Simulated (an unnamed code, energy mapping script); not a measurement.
## Spin model of EuS in the rock-salt structure from collinear orders

Aim: the exchange couplings of EuS in the rock-salt structure from the energies of a few collinear orders, and the ordering temperature that they give.

Program: the unnamed code. Level of theory: PBE with 15 % exact exchange on Eu f, ortho-atomic projectors; plane waves, collinear spin, no spin–orbit coupling. Results are calculated unless marked as measured.

**What experiment says.**

For EuS, rock salt (NaCl type) (spark plasma sintered compact, 1200 C), “The Influence of Yb Doping and Sintering Conditions on the Magnetocaloric and Mechanical Properties of EuS” (2022, pmc:9457925) gives, by powder X-ray diffraction: lattice constant a (cubic lattice constant, sintered at 1200 C (unit not printed …) 5.9691 Å [Sintered polycrystal; unit not printed; table column headed sulfurization condition …].

For EuS, rocksalt (bulk EuS, quoted from earlier work), “Interlayer coupling in EuS/SrS, EuS/PbSe and EuS/PbTe magnetic semiconductor superlatices” (2008, arxiv:0809.2529) quotes earlier work: ordering temperature (Curie temperature, unpressurised) 16.6 K [Literature value quoted from a cited high-pressure neutron diffraction study.].

Most raw output is cut from this account.

## (1) Starting point

It takes space group Fm-3m (No. 225, cubic). The conventional cell has a = 5.998 Å, b = 5.998 Å, c = 5.998 Å, α = 90.00°, β = 90.00°, γ = 90.00°. Nearest to Eu lie 6 S at 3.00 Å. S has 6 Eu at 3.00 Å nearest. rocksalt prototype, lattice guessed from radii. Farther neighbours and most contacts between anions are not listed.

As a file:

```cif
data_structure
_symmetry_space_group_name_H-M 'P 1'
_symmetry_Int_Tables_number 1
_cell_length_a 4.2410
_cell_length_b 4.2410
_cell_length_c 4.2410
_cell_angle_alpha 60.000
_cell_angle_beta 60.000
_cell_angle_gamma 60.000
_cell_volume 53.94
loop_
_atom_site_label
_atom_site_type_symbol
_atom_site_fract_x
_atom_site_fract_y
_atom_site_fract_z
_atom_site_occupancy
Eu1 Eu 0.00000 0.00000 0.00000 1
S2 S 0.50000 0.50000 0.50000 1
```

This cell was built for the study (rocksalt prototype, lattice guessed from radii), not taken from an experiment; the compound need not form in this structure.

The cell was relaxed beforehand in the unnamed code under PBE with U = 6 eV on Eu f, ortho-atomic projectors, from parallel moments.

Exact exchange inside the open shell alone is meant to stand in for a hybrid functional at about the cost of a +U run; the other states stay uncorrected.

## (2) Order 1: parallel, cell A of 4 atoms

The parallel order is the zero of energy for this cell and mesh.

The input, input.yaml:

```yaml
crystal:
  lattice:
    - [0.0, -2.998857262, -2.998857262]
    - [0.0, 2.998857262, -2.998857262]
    - [5.997714524, 0.0, 0.0]
  atoms:
    - { symbol: Eu, position: [0.5, 0.5, 0.5], spin: 7.0 }
    - { symbol: Eu, position: [0.0, 0.0, 0.0], spin: 7.0 }
    - { symbol: S, position: [0.5, 0.5, 0.0] }
    - { symbol: S, position: [0.0, 0.0, 0.5] }
magnetization:
  spin_polarized: true
kpoints:
  mp_grid: { grid: [6, 6, 5] }
hamiltonian:
  xc: pbe
  hubbard:
    sites: [{ species: Eu, l: f, exx: { coeff: 0.15 } }]
    projectors: ortho-atomic
scf:
  occupations: { method: fermi_dirac, width: 0.05 }
output:
  eigenvalues: true
```

Command:

```bash
> dft run input.yaml --threads 4 --pin off --max-ram 8192MiB --backend cpu --events-out ev --progress --plain --runs-dir out
```

The job ended after 9.7 s (4 threads of Arm Neoverse V1, shared host; peak memory 0.59 GiB; 34 s of CPU time).

Spin moment in the sphere by atom:

```
atom  spin moment in the sphere (μB)
 Eu1                            6.79
 Eu2                            6.79
  S3                           -0.06
  S4                           -0.06
```

The run ends ferromagnetic.

## (3) Run 2 (compensated +−; cell A, 4 atoms)

This order reverses 8 of the 12 neighbours at 4.24 Å, 0 of the 6 neighbours at 6.00 Å and 16 of the 24 neighbours at 7.35 Å, counted for an average magnetic atom.

input.yaml, as its differences from that of step 2:

```diff
@@ -7,3 +7,3 @@
     - { symbol: Eu, position: [0.5, 0.5, 0.5], spin: 7.0 }
-    - { symbol: Eu, position: [0.0, 0.0, 0.0], spin: 7.0 }
+    - { symbol: Eu, position: [0.0, 0.0, 0.0], spin: -7.0 }
     - { symbol: S, position: [0.5, 0.5, 0.0] }
```

The job ended after 8.7 s (4 threads; peak memory 0.6 GiB).

Spin moment in the sphere by atom:

```
atom  spin moment in the sphere (μB)
 Eu1                            6.77
 Eu2                           -6.77
  S3                            0.02
  S4                           -0.02
```

The run ends antiferromagnetic, 24.43 meV a magnetic atom above the parallel order of its cell (energies taken at zero occupation width, not the printed F).

## (4) Parallel start in cell B (4 atoms)

A new cell needs its own zero of energy.

This run holds the same structure in another cell (c 5.998 → 7.346 Å, α 90.0 → 73.2°, β 90.0 → 73.2°, γ 90.0 → 60.0°).

input.yaml, the sections that differ from step 3:

```yaml
crystal:
  lattice:
    - [0.0, -2.998857262, -2.998857262]
    - [-2.998857262, 0.0, -2.998857262]
    - [2.998857262, 2.998857262, -5.997714524]
  atoms:
    - { symbol: Eu, position: [0.5, 0.5, 0.5], spin: 7.0 }
    - { symbol: Eu, position: [0.0, 0.0, 0.0], spin: 7.0 }
    - { symbol: S, position: [0.75, 0.75, 0.75] }
    - { symbol: S, position: [0.25, 0.25, 0.25] }
kpoints:
  mp_grid: { grid: [7, 7, 7] }
# magnetization, hamiltonian, scf, output: as in step 3
```

The job ended after 14 s (4 threads; peak memory 0.67 GiB; 51 s of CPU time).

The run ends ferromagnetic. For each magnetic atom its energy differs from the parallel run of the first cell by 0.50 meV, an error that one common reference would have brought in.

## (5) Run 4 (compensated +−; cell B, 4 atoms)

This order reverses 6 of the 12 neighbours at 4.24 Å, 6 of the 6 neighbours at 6.00 Å and 12 of the 24 neighbours at 7.35 Å, counted for an average magnetic atom.

input.yaml, as its differences from that of step 4:

```diff
@@ -7,3 +7,3 @@
     - { symbol: Eu, position: [0.5, 0.5, 0.5], spin: 7.0 }
-    - { symbol: Eu, position: [0.0, 0.0, 0.0], spin: 7.0 }
+    - { symbol: Eu, position: [0.0, 0.0, 0.0], spin: -7.0 }
     - { symbol: S, position: [0.75, 0.75, 0.75] }
```

Elapsed: 86 s, on 4 threads; peak memory 2 GiB.

The run ends antiferromagnetic, 25.61 meV a magnetic atom above the parallel order of its cell (energies taken at zero occupation width, not the printed F).

## (6) Order 5: parallel, cell C of 6 atoms

The parallel order again, as the reference for this cell.

input.yaml, the sections that differ from step 5:

```yaml
crystal:
  lattice:
    - [0.0, -2.998857262, -2.998857262]
    - [-5.997714524, 0.0, 0.0]
    - [2.998857262, 5.997714524, -2.998857262]
  atoms:
    - { symbol: Eu, position: [0.666666667, 0.666666667, 0.333333333], spin: 7.0 }
    - { symbol: Eu, position: [0.333333333, 0.333333333, 0.666666667], spin: 7.0 }
    - { symbol: Eu, position: [0.0, 0.0, 0.0], spin: 7.0 }
    - { symbol: S, position: [0.666666667, 0.166666667, 0.333333333] }
    - { symbol: S, position: [0.333333333, 0.833333333, 0.666666667] }
    - { symbol: S, position: [0.0, 0.5, 0.0] }
# magnetization, kpoints, hamiltonian, scf, output: as in step 5
```

Wall time 46 s (4 threads); peak memory 1.3 GiB.

The run ends ferromagnetic. For each magnetic atom its energy differs from the parallel run of the first cell by 0.61 meV, an error that one common reference would have brought in.

## (7) Run 6 (uncompensated ++−; cell C, 6 atoms)

This order reverses 6.67 of the 12 neighbours at 4.24 Å, 2.67 of the 6 neighbours at 6.00 Å and 8 of the 24 neighbours at 7.35 Å, counted for an average magnetic atom.

input.yaml, as its differences from that of step 6:

```diff
@@ -8,3 +8,3 @@
     - { symbol: Eu, position: [0.333333333, 0.333333333, 0.666666667], spin: 7.0 }
-    - { symbol: Eu, position: [0.0, 0.0, 0.0], spin: 7.0 }
+    - { symbol: Eu, position: [0.0, 0.0, 0.0], spin: -7.0 }
     - { symbol: S, position: [0.666666667, 0.166666667, 0.333333333] }
```

Elapsed: 49 s, on 4 threads; peak memory 1.3 GiB.

The run ends ferrimagnetic, 24.10 meV a magnetic atom above the parallel order of its cell (energies taken at zero occupation width, not the printed F).

## (8) Run 7 (parallel; cell D, 6 atoms)

This run holds the same structure in another cell (b 5.998 → 4.241 Å, c 7.346 → 10.388 Å, α 114.1 → 90.0°, β 106.8 → 90.0°, γ 90.0 → 120.0°).

input.yaml, the sections that differ from step 7:

```yaml
crystal:
  lattice:
    - [0.0, 2.998857262, 2.998857262]
    - [-2.998857262, 0.0, -2.998857262]
    - [-5.997714524, -5.997714524, 5.997714524]
  atoms:
    - { symbol: Eu, position: [0.0, 0.0, 0.0], spin: 7.0 }
    - { symbol: Eu, position: [0.333333333, 0.666666667, 0.666666667], spin: 7.0 }
    - { symbol: Eu, position: [0.666666667, 0.333333333, 0.333333333], spin: 7.0 }
    - { symbol: S, position: [0.666666667, 0.333333333, 0.833333333] }
    - { symbol: S, position: [0.0, 0.0, 0.5] }
    - { symbol: S, position: [0.333333333, 0.666666667, 0.166666667] }
kpoints:
  mp_grid: { grid: [7, 7, 3] }
# magnetization, hamiltonian, scf, output: as in step 7
```

Elapsed: 16 s, on 4 threads; peak memory 0.77 GiB.

The run ends ferromagnetic. For each magnetic atom its energy differs from the parallel run of the first cell by 0.52 meV, an error that one common reference would have brought in.

## (9) Uncompensated ++− start in cell D (6 atoms)

This order reverses 4 of the 12 neighbours at 4.24 Å, 4 of the 6 neighbours at 6.00 Å and 12 of the 24 neighbours at 7.35 Å, counted for an average magnetic atom.

input.yaml, as its differences from that of step 8:

```diff
@@ -8,3 +8,3 @@
     - { symbol: Eu, position: [0.333333333, 0.666666667, 0.666666667], spin: 7.0 }
-    - { symbol: Eu, position: [0.666666667, 0.333333333, 0.333333333], spin: 7.0 }
+    - { symbol: Eu, position: [0.666666667, 0.333333333, 0.333333333], spin: -7.0 }
     - { symbol: S, position: [0.666666667, 0.333333333, 0.833333333] }
```

It took 99 s on 4 threads; peak memory 2.1 GiB; 6.5 min of CPU time.

The run ends ferrimagnetic, 18.48 meV a magnetic atom above the parallel order of its cell (energies taken at zero occupation width, not the printed F).

## (10) Order 9: parallel, cell E of 6 atoms

This run holds the same structure in another cell (c 10.388 → 9.483 Å, α 90.0 → 102.9°, β 90.0 → 102.9°, γ 120.0 → 90.0°).

input.yaml, the sections that differ from step 9:

```yaml
crystal:
  lattice:
    - [0.0, 2.998857262, 2.998857262]
    - [0.0, 2.998857262, -2.998857262]
    - [-8.996571786, -2.998857262, 0.0]
  atoms:
    - { symbol: Eu, position: [0.0, 0.0, 0.0], spin: 7.0 }
    - { symbol: Eu, position: [0.333333333, 0.333333333, 0.666666667], spin: 7.0 }
    - { symbol: Eu, position: [0.666666667, 0.666666667, 0.333333333], spin: 7.0 }
    - { symbol: S, position: [0.833333333, 0.833333333, 0.666666667] }
    - { symbol: S, position: [0.166666667, 0.166666667, 0.333333333] }
    - { symbol: S, position: [0.5, 0.5, 0.0] }
kpoints:
  mp_grid: { grid: [6, 6, 6] }
# magnetization, hamiltonian, scf, output: as in step 9
```

It took 24 s on 4 threads; peak memory 0.89 GiB; 84 s of CPU time.

The run ends ferromagnetic. For each magnetic atom its energy differs from the parallel run of the first cell by 0.22 meV, an error that one common reference would have brought in.

## (11) Order 10: uncompensated ++−, cell E of 6 atoms

This order reverses 5.33 of the 12 neighbours at 4.24 Å, 1.33 of the 6 neighbours at 6.00 Å and 16 of the 24 neighbours at 7.35 Å, counted for an average magnetic atom.

input.yaml, as its differences from that of step 10:

```diff
@@ -8,3 +8,3 @@
     - { symbol: Eu, position: [0.333333333, 0.333333333, 0.666666667], spin: 7.0 }
-    - { symbol: Eu, position: [0.666666667, 0.666666667, 0.333333333], spin: 7.0 }
+    - { symbol: Eu, position: [0.666666667, 0.666666667, 0.333333333], spin: -7.0 }
     - { symbol: S, position: [0.833333333, 0.833333333, 0.666666667] }
```

The job ended after 3.2 min (4 threads; peak memory 2.2 GiB; 12 min of CPU time).

The run ends ferrimagnetic, 17.96 meV a magnetic atom above the parallel order of its cell (energies taken at zero occupation width, not the printed F).

## (12) The fit

Each energy difference is a sum of couplings weighted by the pairs that the order reverses. A few near shells are fitted to the differences by least squares. Energies are those extrapolated to zero occupation width, not the free energies F.

The orders that converged (zero: parallel moments in the same cell):

```
                      order  atoms  energy (meV a magnetic atom)  moments (μB)  moments kept as typed  opposed neighbours at 4.24, 6.00, 7.35 Å
         parallel in cell A      4                          0.00          6.79                    yes                                   0, 0, 0
   compensated +− in cell A      4                         24.43          6.77                    yes                                  8, 0, 16
         parallel in cell B      4                          0.00          6.79                    yes                                   0, 0, 0
   compensated +− in cell B      4                         25.61          6.77                    yes                                  6, 6, 12
         parallel in cell C      6                          0.00          6.79                    yes                                   0, 0, 0
uncompensated ++− in cell C      6                         24.10  6.76 to 6.78                    yes                             6.67, 2.67, 8
         parallel in cell D      6                          0.00          6.79                    yes                                   0, 0, 0
uncompensated ++− in cell D      6                         18.48  6.77 to 6.78                    yes                                  4, 4, 12
         parallel in cell E      6                          0.00          6.79                    yes                                   0, 0, 0
uncompensated ++− in cell E      6                         17.96  6.77 to 6.78                    yes                            5.33, 1.33, 16
```

Fitted to E = −Σ J e·e over ordered pairs of unit vectors (J > 0 favours parallel moments):

```
 pair  distance (Å)  neighbours  J (meV)
Eu–Eu          4.24          12     1.50
Eu–Eu          6.00           6    0.660
Eu–Eu          7.35          24   0.0153
```

Adding the shell at 8.48 Å gives 1.5, 0.65, 0.013 and 0.046 meV and a mean-field temperature of 175 K.

In mean field these couplings order at 173 K, at q = 0 (the pattern repeats with the chemical cell).

## (13) Ordering temperature by Monte Carlo

Mean field ignores fluctuations and overstates the ordering temperature, so the model is also sampled. The heat capacity peaks where order sets in.

Classical unit spins with these couplings on 8×8×8 copies of a cell that holds the lowest order (512 spins), heat-bath sweeps, cooled from random directions, 1009 sweeps to settle and 3027 measured at each temperature, averaged over 4 runs.

```
T (K)  order along the lowest pattern  net moment  heat capacity (k_B a spin)
 20.7                            0.95        0.95                        1.02
 35.4                            0.92        0.92                        1.08
 57.5                            0.85        0.85                        1.16
 72.2                            0.81        0.81                        1.29
 86.9                            0.75        0.75                        1.32
  109                            0.65        0.65                        1.68
  124                            0.56        0.56                        1.86
  138                            0.41        0.41                        2.13
  153                            0.22        0.22                        1.11
  175                            0.12        0.12                        0.36
  190                            0.10        0.10                        0.24
```

The smoothed heat capacity peaks at 136 K.

## (14) Beside the first set of runs

The first set of orders, under PBE+U (6 eV), took 16 min of CPU time summed over its finished orders (seed run apart), these 35 min.

```
                           quantity  this set  first set
                   J at 4.24 Å, meV      1.50      0.382
                   J at 6.00 Å, meV     0.660    -0.0909
                   J at 7.35 Å, meV    0.0153     3.5e-4
ordering temperature, mean field, K       173       31.3
 heat-capacity peak, Monte Carlo, K       136       22.9
```

The coupling that led in the first set goes from 0.382 to 1.50 meV.

## (15) Summary of results

| Quantity | Value |
| --- | --- |
| lowest order tried | parallel |
| largest fitted value, Eu–Eu at 4.24 Å | 1.50 meV |
| ordering temperature, mean field | 173 K |
| heat-capacity peak, Monte Carlo | 136 K |

**Reading.** Of the orders tried, EuS in the rock-salt structure prefers parallel moments under PBE+15 % on-site EXX, and the heat capacity of the fitted model peaks near 136 K (Monte Carlo, classical spins). The coupling at 4.24 Å is 3.9 times that of the first set, at 2.1 times the CPU time. The largest fitted coupling is the Eu–Eu pair at 4.24 Å, ferromagnetic at 1.5 meV, across a ligand at about 90°. The orders also reverse pairs at 8.48 Å, which are not fitted, so the fitted values hold their part too. With 5 differences for 3 couplings the fit misses by 0.84 meV at most, a small part of the spread. In the fitted orders moments change by up to 0.57 % against the parallel run of the same cell, so their size stays put. Every order is gapless on its mesh at this level. In a metal exchange reaches farther, and a short model of fixed moments is less apt; where the compound is in fact an insulator, these couplings come from a wrongly metallic state. Monte Carlo puts the peak at 0.78 of the mean-field temperature, since mean field leaves out fluctuations. In tests on simple cubic and body-centred models such peaks lay 5 to 6 % under the bulk value. The parallel order holds 7 μB a magnetic atom, spin 3.5; the common factor (S+1)/S would raise the classical 136 K to 174 K, a correction that often overshoots. The classical value and the one scaled by (S+1)/S differ by a factor of 1.3, so closeness of either to the measured temperature is partly a matter of convention. The cell was built from a prototype and relaxed; a distortion that needs a larger cell, or another structure that the compound may prefer, is not captured.

1 further run of the session is left out of this account and of its counts and ranges: runs hit by known faults of a program or its files, repeats, responses too ill-conditioned to give a U, cells squeezed past sense, harmless faults, or fits whose shells could not be counted again from the structure.

Comparison with the measured values:

```
                             quantity  measured    PBE (U 6 eV)  PBE+15 % on-site EXX, Monte Carlo  PBE+15 % on-site EXX, Monte Carlo × (S+1)/S
               lattice constant a (Å)    5.9691  5.998 (+0.5 %)                                  -                                            -
ordering temperature (spin model) (K)      16.6               -                   135.5 (+716.3 %)                             174.2 (+949.5 %)
```

Measured values from pmc:9457925 (2022) and arxiv:0809.2529 (2008).

How well it matches: The lattice constant a is off by +0.5 %. The ordering temperature is off by +716.3 % at PBE+15 % on-site EXX, Monte Carlo: a clear miss. The grades are ours: good and fair within 0.7 and 1.5 % for the lattice constant a. For lattice constants the calculation has a static lattice, without zero-point motion or thermal expansion.

[Logs and program files are shortened in this print: banners, set-up blocks, solver, clock and traceback lines can be left out without a mark of their own.]

[Logs are printed without paths, hosts, clocks, repeated set-up lines and the standing remarks that a program may print on its own settings, such as how far it seeks lower states.]

[Hosts, paths, dates, database ids (printed as entryN), source tags and the programs' standing remarks are cut or masked in the printed files.]

[Where a cell is said to come from a database of computed structures, the database is the Materials Project.]
